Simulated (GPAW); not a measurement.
# Cost against accuracy in the optics of ZrB

Aim: to see which settings the spectrum of ZrB depends on, and what each costs.

Program: GPAW 26.7.0. Level of theory: DFT, revPBE, plane-wave PAW (GPAW data sets), scalar-relativistic, RPA, optical limit. Results are calculated unless marked as measured.

Most raw output is cut from this account.

### Step 1. The starting structure

Symmetry: Fm-3m, No. 225, cubic system. Conventional cell: a = 4.650 Å, b = 4.650 Å, c = 4.650 Å, α = 90.00°, β = 90.00°, γ = 90.00°. Nearest to Zr lie 6 B at 2.33 Å. B has 6 Zr at 2.33 Å nearest. Farther neighbours are not listed.

### Step 2. Ground state

First the ground state: is it a metal or has it a gap?

This step: DFT, revPBE, plane-wave PAW (GPAW data sets), scalar-relativistic, ground state (GPAW 26.7.0).

Contents of gs.py:

```python
from ase import Atoms
from ase.dft.bandgap import bandgap
from gpaw import GPAW, PW, FermiDirac

atoms = Atoms(['Zr', 'B'],
              cell=[[0.00000000, 2.32500000, 2.32500000],
                    [2.32500000, 0.00000000, 2.32500000],
                    [2.32500000, 2.32500000, 0.00000000]],
              scaled_positions=[[0.00000000, 0.00000000, 0.00000000],
                                [0.50000000, 0.50000000, 0.50000000]],
              pbc=[True, True, True])
atoms.calc = GPAW(mode=PW(450), xc='revPBE', kpts={'size': (8, 8, 8), 'gamma': True},
                  occupations=FermiDirac(0.05), maxiter=150, txt='gs.txt')
print('energy (eV)', atoms.get_potential_energy())
print('Fermi level (eV)', atoms.calc.get_fermi_level())
print('valence electrons', atoms.calc.get_number_of_electrons())
print('gap (eV)', bandgap(atoms.calc, output=None)[0])
print('direct gap (eV)', bandgap(atoms.calc, direct=True, output=None)[0])
atoms.calc.write('gs.gpw')
```

On the command line:

```sh
> OMP_NUM_THREADS=1 python gs.py
```

The job ended after 5.7 s (1 thread of Arm Neoverse V2, shared host; peak memory 0.13 GiB).

This step gave:

- energy: -13.73 eV
- Fermi energy: 10.18 eV
- electrons: 15

There are states at the Fermi level within the smearing, so the occupations stay smeared and the carriers get a Drude term.

### Step 3. Bands for the response

At the fixed density, many empty bands are solved on the mesh of the response, since the spectrum sums over them.

This step: DFT, revPBE, plane-wave PAW (GPAW data sets), scalar-relativistic, bands at fixed density (GPAW 26.7.0).

Contents of nscf.py:

```python
from ase.dft.bandgap import bandgap
from gpaw import GPAW, FermiDirac

calc = GPAW('gs.gpw').fixed_density(kpts={'size': (16, 16, 16), 'gamma': True}, nbands=26, convergence={'bands': 20},
                                    occupations=FermiDirac(0.05), txt='nscf.txt')
print('gap (eV)', bandgap(calc, output=None)[0])
print('direct gap (eV)', bandgap(calc, direct=True, output=None)[0])
calc.write('full.gpw', mode='all')
```

On the command line:

```sh
> OMP_NUM_THREADS=1 python nscf.py
```

The job ended after 31 s (1 thread; peak memory 0.19 GiB).

### Step 4. Dielectric function, RPA

Local fields let the induced charge screen the field inside the cell, which as a rule lowers ε, most along directions where the density is uneven.

This step: DFT, revPBE, plane-wave PAW (GPAW data sets), scalar-relativistic, RPA, optical limit (GPAW 26.7.0).

Contents of df.py:

```python
from gpaw.response.df import DielectricFunction

df = DielectricFunction('full.gpw', frequencies={'type': 'nonlinear', 'domega0': 0.03, 'omega2': 8},
                        ecut=50,
                        eta=0.05,
                        nbands=20,
                        rate=0.1,
                        txt='df.txt')
for direction in ['x']:
    df.get_dielectric_function(xc='RPA', direction=direction, filename=f'df_{direction}.csv')
```

On the command line:

```sh
> OMP_NUM_THREADS=1 python df.py
```

The job ended after 8.5 s (1 thread; peak memory 0.23 GiB).

The Im ε, E ∥ x has structure finer than the step of the table below, so its rows give means over 0.5 eV, whole bins alone (the curve runs from 0.305 to 15.0 eV). Peaks (eV: height): 1.08: 26.5, 1.66: 15.4, 2.02: 13.5, 3.68: 13.0, 4.20: 12.6, 4.84: 12.2, 7.91: 13.6.

Sum at mesh points, not converged in k. Table of Im ε, E ∥ x by photon energy; means over each step:

photon energy (eV), Im ε, E ∥ x and a bar:
```
      1.0         27 ##############################
      1.5         13 ##############
      2.0         10 ##########
      2.5          8 #########
      3.0          7 #######
      3.5         11 ############
      4.0          9 ##########
      4.5          9 #########
      5.0          9 ##########
      5.5          8 #########
      6.0         10 ##########
      6.5          8 ########
      7.0          6 ######
      7.5          5 #####
      8.0         10 ##########
      8.5          3 ###
      9.0          4 ####
      9.5          4 ###
     10.0          3 ###
     10.5          3 ###
     11.0          5 #####
     11.5          5 #####
     12.0          4 ###
     12.5          2 ##
     13.0          2 #
     13.5          1 #
     14.0          1 
     14.5          1
```

### Step 5. Broadening, 0.3 eV

The broadening is typed; it stands in for lifetimes and for the finite mesh, and it sets peak heights.

Edit df.py of step 4 so:

```diff
@@ -4,3 +4,3 @@
                         ecut=50,
-                        eta=0.05,
+                        eta=0.3,
                         nbands=20,
```

On the command line:

```sh
> OMP_NUM_THREADS=1 python df.py
```

Elapsed: 8.5 s, on 1 thread; peak memory 0.23 GiB.

The Im ε has structure finer than the step of the table below, so its rows give means over 0.5 eV, whole bins alone (the curve runs from 0.305 to 15.0 eV). Peaks (eV: height): base run 1.08: 26.5, 1.66: 15.4, 2.02: 13.5, 3.68: 13.0, 4.20: 12.6, 4.84: 12.2, 7.91: 13.6; broadening, 0.3 eV 3.64: 9.22, 7.91: 7.58, 11.25: 4.56.

The runs together. The Im ε by photon energy; means over each step:

```tsv
photon energy (eV)	base run	broadening, 0.3 eV
1.0	26.8	25.3
1.5	13.1	13.0
2.0	9.76	9.73
2.5	8.39	8.30
3.0	6.93	7.74
3.5	10.8	8.97
4.0	9.12	8.95
4.5	8.86	8.76
5.0	9.43	8.49
5.5	8.47	8.40
6.0	9.66	8.44
6.5	7.81	7.46
7.0	6.13	6.35
7.5	5.37	6.22
8.0	9.62	6.96
8.5	3.08	4.35
9.0	3.75	3.80
9.5	3.54	3.65
10.0	3.08	3.34
10.5	2.97	3.41
11.0	5.04	4.28
11.5	4.82	4.24
12.0	3.60	3.38
12.5	2.16	2.36
13.0	1.50	1.73
13.5	1.43	1.44
14.0	0.758	1.04
14.5	0.682	0.845
```

### Step 6. Carrier damping, 0.4 eV

The Drude term's damping is changed.

Edit df.py of step 5 so:

```diff
@@ -4,5 +4,5 @@
                         ecut=50,
-                        eta=0.3,
+                        eta=0.05,
                         nbands=20,
-                        rate=0.1,
+                        rate=0.4,
                         txt='df.txt')
```

On the command line:

```sh
> OMP_NUM_THREADS=1 python df.py
```

It took 8.5 s on 1 thread; peak memory 0.23 GiB.

The runs together. Im ε against photon energy; read off at these points:

```tsv
photon energy (eV)	base run	carrier damping, 0.4 eV
0.50	115	-
1.00	23.9	-
1.08	26.5	-
1.50	10.5	19.2
1.66	15.3	22.0
2.00	12.7	16.7
2.50	7.07	9.20
3.00	4.68	5.94
3.50	10.9	11.7
3.68	12.9	13.6
4.00	7.49	8.03
4.50	8.53	8.91
5.00	8.74	9.02
5.50	8.84	9.05
6.00	10.2	10.3
6.50	8.97	9.10
7.00	5.97	6.07
7.50	4.81	4.89
7.91	13.5	13.6
8.00	12.1	12.1
8.50	2.81	2.87
9.00	4.19	4.24
9.50	3.79	3.83
10.00	2.60	2.64
10.50	2.61	2.64
11.00	5.16	5.19
11.50	4.10	4.12
12.00	3.55	3.57
12.50	2.02	2.03
13.00	1.43	1.44
13.50	1.59	1.60
14.00	0.709	0.722
14.50	0.689	0.701
```

### Step 7. Tetrahedron sum

Tetrahedron integration interpolates energies linearly between mesh points.

Edit df.py of step 6 so:

```diff
@@ -6,3 +6,4 @@
                         nbands=20,
-                        rate=0.4,
+                        integrationmode='tetrahedron integration',
+                        rate=0.1,
                         txt='df.txt')
```

On the command line:

```sh
> OMP_NUM_THREADS=1 python df.py
```

Elapsed: 11 s, on 1 thread; peak memory 0.24 GiB.

The tetrahedron sum gives smoother curves; where it departs from the point sum, at least one of the two isn't converged on this mesh.

The Im ε has structure finer than the step of the table below, so its rows give means over 0.25 eV, whole bins alone (the curve runs from 0.305 to 15.0 eV). Peaks (eV: height): base run 1.077: 26.5, 1.662: 15.4, 2.022: 13.5, 3.679: 13.0, 4.200: 12.6, 4.840: 12.2, 7.907: 13.6; tetrahedron sum 3.764: 9.85, 7.907: 14.2, 11.103: 6.08.

The runs together. Table of Im ε by photon energy; means over each step:

```tsv
photon energy (eV)	base run	tetrahedron sum
0.50	126	120
0.75	46.2	54.6
1.00	25.0	29.0
1.25	19.2	18.4
1.50	11.1	13.3
1.75	11.3	10.6
2.00	11.0	9.93
2.25	8.92	9.63
2.50	8.01	8.66
2.75	8.42	7.60
3.00	5.75	7.36
3.25	8.73	7.66
3.50	10.7	8.54
3.75	10.3	9.70
4.00	8.04	9.61
4.25	11.4	9.47
4.50	8.67	9.31
4.75	8.65	9.16
5.00	9.28	9.23
5.25	7.86	9.08
5.50	8.77	8.45
5.75	9.94	9.06
6.00	9.86	9.05
6.25	7.55	9.18
6.50	8.19	8.10
6.75	7.62	7.27
7.00	5.84	6.31
7.25	5.15	4.71
7.50	4.96	4.72
7.75	8.54	8.18
8.00	11.3	11.2
8.25	4.79	4.34
8.50	2.93	3.10
8.75	2.65	3.21
9.00	4.08	3.50
9.25	3.60	3.55
9.50	3.63	3.66
9.75	3.65	3.44
10.00	2.79	3.16
10.25	3.17	3.13
10.50	2.73	3.01
10.75	3.63	3.30
11.00	5.11	5.19
11.25	5.84	5.71
11.50	4.43	4.65
11.75	4.55	4.22
12.00	3.47	4.06
12.25	2.96	3.13
12.50	2.06	1.98
12.75	1.64	1.38
13.00	1.47	1.39
13.25	1.39	1.54
13.50	1.52	1.48
13.75	1.15	1.09
14.00	0.713	0.873
14.25	0.657	0.706
14.50	0.693	0.597
14.75	0.636	0.549
```

### Step 8. Summary of results

**Reading.** The carriers' damping of 0.1 eV is typed, not computed; it shapes the response at the lowest energies. In this version of GPAW the matrix elements of the optical limit are incomplete, which can lower ε − 1 by up to a tenth where first-row anions or d states rule, and shift it by more in d metals. GPAW's carrier term has the form −ωp²/(ω + i·rate)², which damps like twice the rate and fails at low energy, so the curves leave the lowest energies out. In the base run the sum runs over mesh points 0.15 Å⁻¹ apart with no interpolation, so peaks are partly noise of the mesh, and the Drude plasma energy, a sum over the Fermi surface, isn't converged.

[Machine, clock and banner lines and Python warnings are left out of the logs.]

[Logs are printed without paths, hosts, clocks, repeated set-up lines and the standing remarks that a program may print on its own settings, such as how far it seeks lower states.]

[Hosts, paths, dates, database ids (printed as entryN), source tags and the programs' standing remarks are cut or masked in the printed files.]
